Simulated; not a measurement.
# The substitutional impurity Cs_Al in AlN (P6_3mc) at charge 0, part 2 of 2

Aim: the structure, spin and electronic states of Cs_Al in AlN (P6_3mc) with charge 0. The model is a cell of 72 host atoms with 1 Al taken out and 1 Cs put in.

Plane-wave PAW DFT, r2SCAN; relaxation and single points of a defect supercell.

So far: The starting structure; Relaxation, r2SCAN.

### Step 3. Single point

Level of this step: plane-wave PAW DFT, r2SCAN; single point of a neutral defect supercell on the structure relaxed with r2SCAN; PAW set soft_1.

Defect states can disperse in a cell of this size, so the energy is taken again at a 2×2×2 shifted mesh, on the relaxed structure. This run also reports how far each state near the gap is spread.

The sampling is now a 2×2×2 shifted mesh.

The input, q0.point/input.yaml:

```yaml
crystal:
  checkpoint: "../q0.relax.run"
  host: checkpoint
basis:
  ecutwfc: 500
  xc_grid: 2
hamiltonian:
  xc: r2scan
  pseudopotentials: { kind: paw, paw: { folder: soft_1 } }
kpoints:
  mp_grid: { grid: [2, 2, 2], shift: [0.5, 0.5, 0.5] }
scf:
  occupations: { method: fermi_dirac, width: 0.01 }
  max_iter: 80
output:
  forces: true
  eigenvalues: true
  charged_corrections:
    epsilon: [4.49, 4.49, 4.72]
    static_epsilon: [8.15, 8.15, 9.65]
    defect_position: [0.444444, 0.555556, 0.499602]
  eigenstates: { localisation: true }
  populations: true
  band_densities: [{ bands: [v1, v1] }, { bands: [c1, c1] }]
  write_density: true
  write_potential: true
  volumetric_format: npy
checkpoint:
  read: "../q0.relax.run"
  write: "../q0.point.run"
  compress: false
  write_wavefunctions: false
  write_every: 100000
```

The run is started by

```console
> dft run input.yaml --threads 4 --pin off --max-ram 15073MiB --backend cpu --events-out ev --progress --plain --runs-dir out
```

Numbers of over 12 decimals in the logs are rounded to 6 here.

The program printed:

```text
[...]
crystal.checkpoint: the structure is that of <dir>, a `relax` run, at its step 9: its result, under r2scan at a charge of 0 e; 72 atoms read, 0 with a starting moment; crystal.structure_sha256 for this input is
[...]
Crystal: 72 atoms, lattice volume = 748.907 Å³
Basis set: ecut = 500 eV, 18913 PW (Γ), exchange–correlation on 144×144×150 points (8 copies of the dense FFT grid, shifted against one another)
Bands: 219, of which v1, the nominal top of the filled ones, is band 147 counted from 1 (146 counted from 0)
Symmetry: 1 space group operations
[...]
k-points: 4 of 8 (time reversal used)
[...]
Stability of the state it starts from, as read at its close in the unpolarized treatment: not read negative (Ritz values of 1 − χ₀K, real part plus size of imaginary part, from 1.0 to 1.3, by its mixing steps under no symmetry)
[...]
SCF iter   9: F=-38558.378630 eV  HF=-38558.378630 eV  |F-HF|=3.20e-9  |Δ(HF+E_count)|=   1.02e-8  Δρ=1.12e-6  dr2=9.04e-9  dr2_τ=1.50e-9  ethr=3.40e-11  ⟨swp⟩=7.0  Hψ=3720  notcnv=0
SCF 1 converged in 9 iterations: F = -38558.378630 eV  dr2 = 9.04e-9
[...]
SCF converged after 9 iterations
Free energy (F): -38558.378630 eV
[...]
Internal energy: -38558.378630 eV  (E = F + TS)
E sigma→0 (E₀):  -38558.378630 eV
Fermi energy:    8.647944 eV
[...]
--- Forces (eV/Å), atoms counted from 1 ---
  atom   1  Al     0.01494496    -0.02005757    -0.01766726
  atom   2  Al    -0.08413792     0.01253045    -0.05158130
  [... 7 atoms left out ...]
  atom  10  Al    -0.00334244     0.00034031    -0.04052063
  atom  11  N      0.07585901     0.03447201    -0.06273699
  [... 22 atoms left out ...]
  atom  34  Cs    -0.05003799     0.02745736     0.19724621
  atom  35  N      0.03470609    -0.01933125    -0.05236537
  atom  36  N     -0.03013509     0.01863539     0.00883123
  [... 3 atoms left out ...]
  atom  40  N     -0.04351912     0.02591080     0.03363170
  [... 1 atom left out ...]
  atom  42  Al    -0.00602158    -0.00829682    -0.03738108
  atom  43  N      0.00945502    -0.07897650    -0.05852321
  [... 22 atoms left out ...]
  atom  66  Al    -0.05407959     0.07388330    -0.06078957
  [... 6 atoms left out ...]
  max |Σ_I F_I| component: 2.17e-2 eV/Å
--- Band table (eV) ---
[...]
[... further k-points left out ...]
--- Löwdin populations: 72 sites ---
  site symbol       q [e]
     0     Al      1.8601
     1     Al      1.8982
  [... 7 atoms left out ...]
     9     Al      1.8818
    10      N      6.1064
  [... 22 atoms left out ...]
    33     Cs      7.3746
    34      N      5.9142
    35      N      6.0483
  [... 3 atoms left out ...]
    39      N      6.0810
  [... 1 atom left out ...]
    41     Al      1.8818
    42      N      6.1082
  [... 22 atoms left out ...]
    65     Al      1.8982
  [... 6 atoms left out ...]
  spilling = 0.009114 (of n_electrons = 294.000000)
--- Band densities, each state counted as filled ---
  window                                       electrons  max residual (eV)  cut levels
  bands: [v1, v1]                               2.000000             1.7e-9           0
  bands: [c1, c1]                               2.000000             1.7e-4           0
```

Run time: 93 s. Hardware: 4 threads of Arm Neoverse V1, shared host; peak memory 4 GiB; 6.1 min of CPU time.

Under r2SCAN at a 2×2×2 shifted mesh the largest force component on this structure is 0.20 eV/Å, so it isn't at rest in these settings.

States next to the filling edge at the first k-point, on the run's own zero (eigenstates.tsv). The participation number counts the atoms that a state is spread over, of 72; bands count from 0.

| spin | band | energy (eV) | occupation | participation | largest share on | share |
| --- | --- | --- | --- | --- | --- | --- |
| both | 141 | 6.842 | 2.00 | 40.4 | N11 | 0.06 |
| both | 142 | 6.905 | 2.00 | 35.3 | N43 | 0.08 |
| both | 143 | 6.982 | 2.00 | 38.0 | N11 | 0.07 |
| both | 144 | 7.627 | 2.00 | 8.3 | N35 | 0.24 |
| both | 145 | 8.053 | 2.00 | 7.2 | N11 | 0.24 |
| both | 146 | 8.278 | 2.00 | 8.3 | N43 | 0.22 |
| both | 147 | 9.116 | 0.00 | 6.8 | N35 | 0.27 |
| both | 148 | 13.138 | 0.00 | 60.7 | Al37 | 0.03 |
| both | 149 | 13.197 | 0.00 | 54.8 | Cs34 | 0.05 |
| both | 150 | 13.330 | 0.00 | 64.5 | Cs34 | 0.03 |
| both | 151 | 13.361 | 0.00 | 53.1 | Cs34 | 0.04 |

Under r2SCAN at the first k-point of a 2×2×2 shifted mesh, the highest filled state is spread over 8 of 72 atoms, and the lowest empty one, 0.84 eV above it, is spread over 7 of 72 atoms.

Valence electrons by atom (Löwdin), nearest atoms first, with the excess over far atoms of the same element, which can also hold differences between inequivalent host sites (the log counts sites from 0):

```csv
atom,distance from the centre (Å),electrons,excess
Cs34,0.43,7.375,-
N43,2.20,6.108,0.036
N11,2.20,6.106,0.034
N40,2.36,6.081,0.009
N35,2.59,5.914,-0.158
N36,3.06,6.048,-0.024
Al42,3.12,1.882,0.023
Al10,3.12,1.882,0.023
```

Smooth density of the highest filled band in the ac plane at fractional y = 0.556, through the centre, with atoms of Al and N and Cs within 0.45 Å of it.

Ten steps, logarithmic in the rise over the least value, from '_' (0.00 Å⁻³) to '@' (0.14 Å⁻³), each cell a mean:
```
____________________________________________________
______________..____________________________________
____________________::--::..________________________
________________..--++++++--..______________________
________________::==##%%##==::______________________
________________..==##@@##--____________......______
__....____________::**@@%%++::______....::::..______
____..::..______..==##@@%%++::______..----....______
______..________..--++**++--::::..____::::__________
____________....____::::::==++++--..____..__________
__________..::--::..__..==**####++--..______________
::..______::==++==::::==----**##++--..______....__..
--::______::++****====******##**==--....__..::::..::
--::__..::__++****==++%%%%%%##==--::::::....::::..::
::..__..::__--++++----**####++::....::..........__..
..______..__..----::..--====::____....______________
____________..::::..____....________________________
__....::..____..________________________..__________
__..--==--..________....::::..________::::..________
__..::--::..______..----::::..________..::..________
__..--::__________......________________....________
__......__________________________________..________
____________________________________________________
____________________________________________________
```
Columns run along a (9.3 Å), rows up along c (10.0 Å). Atoms in or near the plane, at fractional coordinates: Al at (0.11, 0.50), N at (0.11, 0.19), Al at (0.11, 0.00), N at (0.11, 0.69), Cs at (0.47, 0.50), N at (0.45, 0.19), Al at (0.44, 0.99), N at (0.44, 0.74), Al at (0.79, 0.50), N at (0.79, 0.18), Al at (0.78, 0.00), N at (0.77, 0.69).

Smooth density of the lowest empty band in the ac plane at fractional y = 0.556, through the centre, with atoms of Al and N and Cs within 0.45 Å of it.

Ten steps, logarithmic in the rise over the least value, from '_' (0.00 Å⁻³) to '@' (0.24 Å⁻³), each cell a mean:
```
..............................::....................
....................::::::....::::..................
..................::--==----::......................
................::--++**++==--::....................
................::--**%%%%**==::....................
..................::++@@%%++--::....................
..::::::::....::--==%%@@##==::......::::::::::......
..::::::::....::--==##@@%%++--::::..::--::::::......
....::::..........::--====------::....::::..........
................::==**##++----==--::................
::............::==##@@@@%%++==++--::................
::::....::::::::==##@@%%__..****--::........::::..::
--::::..::------::++%%##::++##++::::::::....::::..::
::::::..::::----::::====++****==::----::....::::::::
::::......::::--::::::--==++==::::--::......::::....
..............::::::::::----::..::::::..............
................................::::................
....................::--::::..........::::::........
....::::::........::--++--::........::::--::::......
....::::::..........::----::..........::::::........
....::::..............----::::........::::::........
....................::::::::::..........::..........
......................::::::........................
....................................................
```
Columns run along a (9.3 Å), rows up along c (10.0 Å). Atoms in or near the plane, at fractional coordinates: Al at (0.11, 0.50), N at (0.11, 0.19), Al at (0.11, 0.00), N at (0.11, 0.69), Cs at (0.47, 0.50), N at (0.45, 0.19), Al at (0.44, 0.99), N at (0.44, 0.74), Al at (0.79, 0.50), N at (0.79, 0.18), Al at (0.78, 0.00), N at (0.77, 0.69).

Valence density in the ac plane at fractional y = 0.556, through the centre, with atoms of Al and N and Cs within 0.45 Å of it. It is the smooth field of the valence electrons, not physical close to the nuclei.

Ten even steps from '_' (0.1 e/Å³) to '@' (3.4 e/Å³), each cell a mean:
```
____________......____________......__________......
____________....______________....____________......
____________________________________________________
____________________________________________________
__________________..::----..________________________
__..----::________::##@@##--..______..::--::..______
..==%%%%++..______::##@@%%--..____..--##%%**::______
..++@@@@**..______..--==--..______..--%%@@##::______
__::++++--..__________....__________..==**==..______
____......____________........________......________
____________________..::::----..____________________
____________________::::__..--::____________________
..__________________::::....--::______________......
____________________..::----::..______________......
______________________......________________________
____________________________________________________
____________________________________________________
__..::::..__________::----..__________..::::..______
..==%%%%++..______..++%%%%==..______::++%%##--..____
..++@@@@**..______..**@@@@==..______::##@@@@--..____
__::++**--..______..--++++::________..==##++::______
__........__________......____________..::..________
____________________________________________________
____________________________________________________
```
Columns run along a (9.3 Å), rows up along c (10.0 Å). Atoms in or near the plane, at fractional coordinates: Al at (0.11, 0.50), N at (0.11, 0.19), Al at (0.11, 0.00), N at (0.11, 0.69), Cs at (0.47, 0.50), N at (0.45, 0.19), Al at (0.44, 0.99), N at (0.44, 0.74), Al at (0.79, 0.50), N at (0.79, 0.18), Al at (0.78, 0.00), N at (0.77, 0.69).

From the caveats of place-levels on the r2SCAN run of this state at a 2×2×2 shifted mesh, each cut to its opening words:

- charge 0: its displacements don't fall off away from the defect: farther atoms stand 0.027 Å off the host's places

### Step 4. Results

```
charge                                                                 : 0
total moment                                                           : none, the run has no spin polarisation
energy over the lowest state of this charge, uncorrected               : 0.36 eV
energy gained in the first finished relaxation of this state as set up : 12.81 eV, from the randomly displaced start
largest displacement from the ideal sites                              : 0.70 Å
neighbours of Cs34                                                     : N 2.17, N 2.43, N 2.43, N 2.45, Al 2.88, Al 2.89 Å
move of Cs34 off its site                                              : 0.43 Å
highest filled state at the first k-point                              : spread over 8 of 72 atoms
lowest empty state at the first k-point                                : 0.84 eV above it, spread over 7 of 72 atoms
```

At charge 0 the cell relaxes by 12.81 eV from its start (a figure that depends in part on that start) in its first finished relaxation; after the last one (r2SCAN) atoms stand up to 0.70 Å from the ideal sites; at the first k-point the highest filled state is spread over 8 of 72 atoms and the lowest empty one lies 0.84 eV above it. place-levels (r2SCAN) holds charge 0 at 2 μB (lowest) and 0 μB (0.36 eV over the lowest), and puts (+1/0) at 1.03 eV and (0/−1) at 1.74 eV above the valence top, with a gap of 4.88 eV. Another run of this charge, with another spin or start, lies 0.36 eV lower under r2SCAN at a 2×2×2 shifted mesh, so this is not the ground state. The energy fell by 12.810 eV from the randomly displaced start; against the sites as typed, N35 ends farthest off, by 0.70 Å, once the mean shift is taken out. What this leaves open: r2SCAN makes the gap too small and tends to spread out bound carriers; spin–orbit coupling, which can matter with heavy atoms, is left out; force components of up to 0.20 eV/Å remain in a run at the final settings.

[Logs are printed without paths, hosts, clocks, repeated set-up lines and the standing remarks that a program may print on its own settings, such as how far it seeks lower states.]

[Hosts, paths, dates, database ids (printed as entryN), source tags and the programs' standing remarks are cut or masked in the printed files.]

[A defect's name tells the site on which it was built; relaxed atoms can leave that site.]

[For some hosts the program warned that the k-mesh of the response run may be too coarse for force constants and the static dielectric constant; such warnings are not shown here.]
